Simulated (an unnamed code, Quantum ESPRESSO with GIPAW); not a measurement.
# 19F and 115In NMR of InF3, calculated

The task is to compute NMR shifts of InF3 site by site and to simulate its spectra.

Solid-state NMR of this phase has given these values. 19F isotropic shift -209.2 ppm, in “NMR shieldings from density functional perturbation theory: GIPAW versus all-electron calculations” (2016; arXiv:1609.03770), quoting earlier work. 19F isotropic shift -206.2 ppm, in “NMR parameters in alkali, alkaline earth and rare earth fluorides from first principle calculations” (2011; arXiv:1105.1645), quoting earlier work. Shifts are on the scales named with the reference lines below.

Calculated with Quantum ESPRESSO with GIPAW 8.0dev (patched build); DFT, PBEsol, plane-wave PAW (pslibrary 1.0.0 recipes), scalar-relativistic, GIPAW; a patched development version of the program.

**1. The structure**

It takes space group R-3c (No. 167, trigonal). Conventional cell: a = 5.410 Å, b = 5.410 Å, c = 14.378 Å, α = 90.00°, β = 90.00°, γ = 120.00°. Nearest to In lie 6 F at 2.08 Å. F has 2 In at 2.08 Å nearest. Farther neighbours and most contacts between anions are not listed.

The cell is an entry of the Crystallography Open Database.

This structure had its atoms relaxed beforehand (DFT, PBEsol, plane-wave PAW (pslibrary 1.0.0 recipes), Quantum ESPRESSO with GIPAW), starting from the database entry, since shieldings follow bond lengths closely.

**2. Ground state**

First the ground state. The response equations take the occupied wavefunctions as exact, so conv_thr is set much tighter than for an energy. No empty states are asked for: the response is solved without them. The mesh has a spacing of 0.29 Å⁻¹ at most. The PAW files were made with ld1.x from the pslibrary 1.0.0 recipes, with GIPAW reconstruction switched on (the recipe of F slightly mended, as the packaged one fails to give a sound file).

scf.in reads:

```
&control
  calculation = 'scf'
  prefix = 'x'
  outdir = './tmp/'
  pseudo_dir = './'
/
&system
  ibrav = 0
  nat = 8
  ntyp = 2
  ecutwfc = 55
  ecutrho = 330
  nbnd = 34
/
&electrons
  conv_thr = 1.0d-10
  mixing_beta = 0.7
  electron_maxstep = 100
/
ATOMIC_SPECIES
  In 114.818 In.pbesol-dn-kjpaw_psl.1.0.0-gipaw.UPF
  F 18.998 F.pbesol-n-kjpaw_psl.1.0.0-gipaw.UPF
CELL_PARAMETERS angstrom
  2.70515000 1.56181908 4.79250000
  -2.70515000 1.56181908 4.79250000
  0.00000000 -3.12363816 4.79250000
ATOMIC_POSITIONS crystal
  In 0.00000000 -0.00000000 0.00000000
  In 0.50000000 0.50000000 0.50000000
  F 0.87627582 0.25000000 0.62372418
  F 0.25000000 0.62372418 0.87627582
  F 0.62372418 0.87627582 0.25000000
  F 0.12372418 0.75000000 0.37627582
  F 0.75000000 0.37627582 0.12372418
  F 0.37627582 0.12372418 0.75000000
K_POINTS automatic
  5 5 5 0 0 0
```

Command:

```bash
mpirun -np 4 pw.x -nk 4 -in scf.in > scf.out
```

The program printed:

```text
using ibrav=0 with symmetry is DISCOURAGED, use correct ibrav instead

     bravais-lattice index     =            0
     lattice parameter (alat)  =      10.8104  a.u.
     unit-cell volume          =     819.8456 (a.u.)^3
     number of atoms/cell      =            8
     number of atomic types    =            2
     number of electrons       =        68.00
     number of Kohn-Sham states=           34
     kinetic-energy cutoff     =      55.0000  Ry
     charge density cutoff     =     330.0000  Ry
     scf convergence threshold =      1.0E-10
     mixing beta               =       0.7000
     number of iterations used =            8  plain     mixing
     Exchange-correlation= SLA-PW-PSX-PSC
                           (   1   4  10   8   0   0   0)
[...]
In               13.00   114.81800     In( 1.00)
     F                 7.00    18.99800     F ( 1.00)

     12 Sym. Ops., with inversion, found ( 6 have fractional translation)
[...]
number of k points=    19
[...]
Dense  grid:    82955 G-vectors     FFT dimensions: (  64,  64,  64)

     Smooth grid:    45187 G-vectors     FFT dimensions: (  54,  54,  54)

     Check: negative core charge=   -0.000002

     Initial potential from superposition of free atoms

     starting charge      67.9933, renormalised to      68.0000
     Starting wfcs are   42 randomized atomic wfcs

     Self-consistent Calculation

     iteration #  1     ecut=    55.00 Ry     beta= 0.70
     Davidson diagonalization with overlap
     ethr =  1.00E-02,  avg # of iterations =  1.0

     total energy              =   -1163.37280454 Ry
     estimated scf accuracy    <       1.10949519 Ry

     iteration #  2     ecut=    55.00 Ry     beta= 0.70
     Davidson diagonalization with overlap
     ethr =  1.63E-03,  avg # of iterations =  3.2

     total energy              =   -1163.70770155 Ry
     estimated scf accuracy    <       1.13026639 Ry

     iteration #  3     ecut=    55.00 Ry     beta= 0.70
     Davidson diagonalization with overlap
     ethr =  1.63E-03,  avg # of iterations =  2.2

     total energy              =   -1163.90812979 Ry
     estimated scf accuracy    <       0.00770480 Ry

[...]
total energy              =   -1163.91566932 Ry
[...]
iteration # 10     ecut=    55.00 Ry     beta= 0.70
     Davidson diagonalization with overlap
     ethr =  5.15E-12,  avg # of iterations =  2.4

     total energy              =   -1163.91566932 Ry
     estimated scf accuracy    <          1.3E-10 Ry

     iteration # 11     ecut=    55.00 Ry     beta= 0.70
     Davidson diagonalization with overlap
     ethr =  1.97E-13,  avg # of iterations =  4.6

     End of self-consistent calculation
     [one-electron energies left out]

!    total energy              =   -1163.91566932 Ry
     total all-electron energy =    -24711.942881 Ry
     estimated scf accuracy    <          8.7E-13 Ry

     The total energy is the sum of the following terms:
     one-electron contribution =    -271.14480327 Ry
     hartree contribution      =     184.36959106 Ry
     xc contribution           =    -148.39904688 Ry
     ewald contribution        =    -328.94183555 Ry
     one-center paw contrib.   =    -599.79957469 Ry

     convergence has been achieved in  11 iterations
[...]
JOB DONE.
```

It took 81 s on 4 MPI ranks of Arm Neoverse N1, shared host; peak memory 0.75 GiB.

It converged in 11 cycles to an estimated accuracy of 9e-13 Ry, on 19 irreducible k-points.

**3. Magnetic response**

A uniform field breaks periodicity, so gipaw.x applies it as a wave of small q and takes the limit. It solves for the first-order states, builds the induced current and gets the field at each nucleus by Biot–Savart; the PAW spheres add what the smooth waves miss near the nuclei. pawproj makes the reconstruction use the PAW data sets' own projectors.

nmr.in reads:

```
&inputgipaw
  job = 'nmr'
  prefix = 'x'
  tmp_dir = './tmp/'
  restart_mode = 'from_scratch'
  verbosity = 'low'
  q_gipaw = 0.01
  spline_ps = .true.
  conv_threshold = 1.0d-11
  use_nmr_macroscopic_shape = .false.
  pawproj(1) = .true.
  pawproj(2) = .true.
/
```

Command:

```bash
mpirun -np 4 gipaw.x -in nmr.in > nmr.out
```

The program printed:

```text
[banner, memory and clock lines left out]
[a note of our patched build left out]

     Parallelizing q-star over 1 images

     IMPORTANT: XC functional enforced from input :
     Exchange-correlation= PBESOL
                           (   1   4  10   8   0   0   0)
     Any further DFT definition will be discarded
     Please, verify this is what you really want

     Check: negative core charge=   -0.000002
[...]
WARNING: some symmetry operations do not permute x, y and z, so the susceptibility and the shape term are
     wrong: all shieldings move alike (in wurtzite BN nosym gave 13 and 6 ppm more at 3 and 6 points an axis).
     Run pw.x with nosym, and raise the mesh until the susceptibility stays

     alpha_pv=     40.2745 eV

     spline_ps is .false., expect some extrapolation errors

     q-space interpolation up to    66.00 Rydberg

     GIPAW job: nmr
     NMR macroscopic correction: no
[...]
Computing the magnetic susceptibility     isolve=0    ethr=  0.1000E-10
     Starting from scratch
     k-point #    1 of    19      pool #  1    cpu time:       1.8
[...]
End of magnetic susceptibility calculation

     f-sum rule (1st term):
           -53.8758          0.0000          0.0000
             0.0000        -53.8758         -0.0000
             0.0000         -0.0000        -53.8693

     f-sum rule (2nd term):
            -2.1959          0.0000         -0.0000
            -0.0000         -2.1959         -0.0000
             0.0000         -0.0000         -2.2024

     f-sum rule (should be   -56.0554):
           -56.0716          0.0000          0.0000
             0.0000        -56.0716         -0.0000
             0.0000         -0.0000        -56.0717

[... susceptibilities left out ...]
     Contributions to the NMR chemical shifts: -------------------------------

     Macroscopic shape contribution in ppm:                    0.00
             0.0000          0.0000          0.0000
             0.0000          0.0000          0.0000
             0.0000          0.0000          0.0000

     Core contribution in ppm:

     Atom  1  In  pos: (  0.000000  0.000000  0.000000)  core sigma:        4925.03
     Atom  2  In  pos: (  0.000000  0.000000  1.256644)  core sigma:        4925.03
     Atom  3  F   pos: (  0.296153 -0.033082  1.466085)  core sigma:         305.83
     Atom  4  F   pos: ( -0.176726 -0.239935  1.466085)  core sigma:         305.83
     Atom  5  F   pos: ( -0.119426  0.273017  1.466085)  core sigma:         305.83
     Atom  6  F   pos: ( -0.296153  0.033082  1.047204)  core sigma:         305.83
     Atom  7  F   pos: (  0.176726  0.239935  1.047204)  core sigma:         305.83
     Atom  8  F   pos: (  0.119426 -0.273017  1.047204)  core sigma:         305.83

     Bare contribution in ppm:

     Atom  1  In  pos: (  0.000000  0.000000  0.000000)  bare sigma:          81.60
[...]
Atom  2  In  pos: (  0.000000  0.000000  1.256644)  bare sigma:          81.60
[...]
Atom  3  F   pos: (  0.296153 -0.033082  1.466085)  bare sigma:          98.09
[...]
Atom  4  F   pos: ( -0.176726 -0.239935  1.466085)  bare sigma:          98.09
[...]
Atom  5  F   pos: ( -0.119426  0.273017  1.466085)  bare sigma:          98.09
[...]
Atom  6  F   pos: ( -0.296153  0.033082  1.047204)  bare sigma:          98.09
[...]
Atom  7  F   pos: (  0.176726  0.239935  1.047204)  bare sigma:          98.09
[...]
Atom  8  F   pos: (  0.119426 -0.273017  1.047204)  bare sigma:          98.09
[...]
Diamagnetic contribution in ppm:

     Atom  1  In  pos: (  0.000000  0.000000  0.000000)  dia sigma:         102.80
[...]
Atom  2  In  pos: (  0.000000  0.000000  1.256644)  dia sigma:         102.80
[...]
Atom  3  F   pos: (  0.296153 -0.033082  1.466085)  dia sigma:          42.98
[...]
Atom  4  F   pos: ( -0.176726 -0.239935  1.466085)  dia sigma:          42.98
[...]
Atom  5  F   pos: ( -0.119426  0.273017  1.466085)  dia sigma:          42.98
[...]
Atom  6  F   pos: ( -0.296153  0.033082  1.047204)  dia sigma:          42.98
[...]
Atom  7  F   pos: (  0.176726  0.239935  1.047204)  dia sigma:          42.98
[...]
Atom  8  F   pos: (  0.119426 -0.273017  1.047204)  dia sigma:          42.98
[...]
Paramagnetic contribution in ppm:

     Atom  1  In  pos: (  0.000000  0.000000  0.000000)  para sigma:         907.45
[...]
Atom  2  In  pos: (  0.000000  0.000000  1.256644)  para sigma:         907.45
[...]
Atom  3  F   pos: (  0.296153 -0.033082  1.466085)  para sigma:         226.54
[...]
Atom  4  F   pos: ( -0.176726 -0.239935  1.466085)  para sigma:         226.54
[...]
Atom  5  F   pos: ( -0.119426  0.273017  1.466085)  para sigma:         226.54
[...]
Atom  6  F   pos: ( -0.296153  0.033082  1.047204)  para sigma:         226.54
[...]
Atom  7  F   pos: (  0.176726  0.239935  1.047204)  para sigma:         226.54
[...]
Atom  8  F   pos: (  0.119426 -0.273017  1.047204)  para sigma:         226.54
[...]
Paramagnetic US occ-occ contribution in ppm:

     Atom  1  In  pos: (  0.000000  0.000000  0.000000)  para_oo sigma:         -20.14
[...]
Atom  2  In  pos: (  0.000000  0.000000  1.256644)  para_oo sigma:         -20.14
[...]
Atom  3  F   pos: (  0.296153 -0.033082  1.466085)  para_oo sigma:          -0.19
[...]
Atom  4  F   pos: ( -0.176726 -0.239935  1.466085)  para_oo sigma:          -0.19
[...]
Atom  5  F   pos: ( -0.119426  0.273017  1.466085)  para_oo sigma:          -0.19
[...]
Atom  6  F   pos: ( -0.296153  0.033082  1.047204)  para_oo sigma:          -0.19
[...]
Atom  7  F   pos: (  0.176726  0.239935  1.047204)  para_oo sigma:          -0.19
[...]
Atom  8  F   pos: (  0.119426 -0.273017  1.047204)  para_oo sigma:          -0.19
[...]
Paramagnetic US L_R Q_R contribution in ppm:

     Atom  1  In  pos: (  0.000000  0.000000  0.000000)  para_lq sigma:       -2378.43
[...]
Atom  2  In  pos: (  0.000000  0.000000  1.256644)  para_lq sigma:       -2378.43
[...]
Atom  3  F   pos: (  0.296153 -0.033082  1.466085)  para_lq sigma:        -332.79
[...]
Atom  4  F   pos: ( -0.176726 -0.239935  1.466085)  para_lq sigma:        -332.79
[...]
Atom  5  F   pos: ( -0.119426  0.273017  1.466085)  para_lq sigma:        -332.79
[...]
Atom  6  F   pos: ( -0.296153  0.033082  1.047204)  para_lq sigma:        -332.79
[...]
Atom  7  F   pos: (  0.176726  0.239935  1.047204)  para_lq sigma:        -332.79
[...]
Atom  8  F   pos: (  0.119426 -0.273017  1.047204)  para_lq sigma:        -332.79
[...]
Total NMR chemical shifts in ppm: ---------------------------------------
     (adopting the Simpson convention for anisotropy and asymmetry)-----------

     Atom  1  In  pos: (  0.000000  0.000000  0.000000)  Total sigma:        3618.30
          3617.8430        -27.1626          0.0000
            27.1626       3617.8430          0.0000
             0.0000          0.0000       3619.1997

     In      1    anisotropy:      1.36    eta:    0.0000
[...]
Atom  2  In  pos: (  0.000000  0.000000  1.256644)  Total sigma:        3618.30
[... its tensor is left out ...]
     Atom  3  F   pos: (  0.296153 -0.033082  1.466085)  Total sigma:         340.46
           354.1389        -21.8970         38.0171
           -21.8970        328.8544        -21.9492
            38.7245        -22.3576        338.3754

     F       3    anisotropy:     87.97    eta:    0.1733
[...]
Atom  4  F   pos: ( -0.176726 -0.239935  1.466085)  Total sigma:         340.46
[... its tensor is left out ...]
     Atom  5  F   pos: ( -0.119426  0.273017  1.466085)  Total sigma:         340.46
[... its tensor is left out ...]
     Atom  6  F   pos: ( -0.296153  0.033082  1.047204)  Total sigma:         340.46
[... its tensor is left out ...]
     Atom  7  F   pos: (  0.176726  0.239935  1.047204)  Total sigma:         340.46
[... its tensor is left out ...]
     Atom  8  F   pos: (  0.119426 -0.273017  1.047204)  Total sigma:         340.46
[... its tensor is left out ...]
```

Wall time 20 min (4 MPI ranks); peak memory 0.43 GiB.

The f-sum rule is met to 0.016 of 56.1 (0.03 %). Converged shieldings require that this miss be small, but a small miss does not prove them. gipaw.x warns that with these symmetry operations the susceptibility and the shape term are unreliable; the other terms are not touched.

From the symmetric part of each tensor, with principal values σ11 ≤ σ22 ≤ σ33: σ_iso is their mean, the span is σ33 − σ11 and the skew 3(σ_iso − σ22)/span. (gipaw.x prints an anisotropy in another convention.)

| site | atom no. | atoms in cell | σ_iso (ppm) | span (ppm) | skew |
| --- | --- | --- | --- | --- | --- |
| In | 1 | 2 | 3618 | 1 | 1.00 |
| F | 3 | 6 | 340.5 | 93.1 | 0.78 |

The macroscopic shape term is switched off. For a spherical sample the valence susceptibility of this run would add about 8 ppm to every site, a rough estimate, since the susceptibility converges slowly and lacks part of the PAW terms, above all in hexagonal and trigonal cells. Differences within the crystal don't depend on it, but shieldings of different compounds can't be compared to better than a few ppm without it.

An axis of order three or more runs through In, so two principal values coincide and the skew is ±1. In this run the largest span is that of F (site symmetry 2), with principal values 306.1, 316.2 and 399.1 ppm.

How the isotropic values are made up (ppm). The core part is that of the free atom's core; bare is the current of the smooth valence states; the last two are what the PAW spheres add to the diamagnetic and the paramagnetic current:

| site | core | bare | reconstruction, dia | reconstruction, para |
| --- | --- | --- | --- | --- |
| In | 4925.0 | 81.6 | 102.8 | -1491.1 |
| F | 305.8 | 98.1 | 43.0 | -106.4 |

(Part 1 of 2 ends here.)

[Banner, clock, file and message-heading lines were taken out of the pw.x and gipaw.x logs.]

[Logs are printed without paths, hosts, clocks, repeated set-up lines and the standing remarks that a program may print on its own settings, such as how far it seeks lower states.]

[Hosts, paths, dates, database ids (printed as entryN), source tags and the programs' standing remarks are cut or masked in the printed files.]

[Where no reference line passes its bar on scatter, no shift is given, so a measured shift of this compound may stand uncompared.]
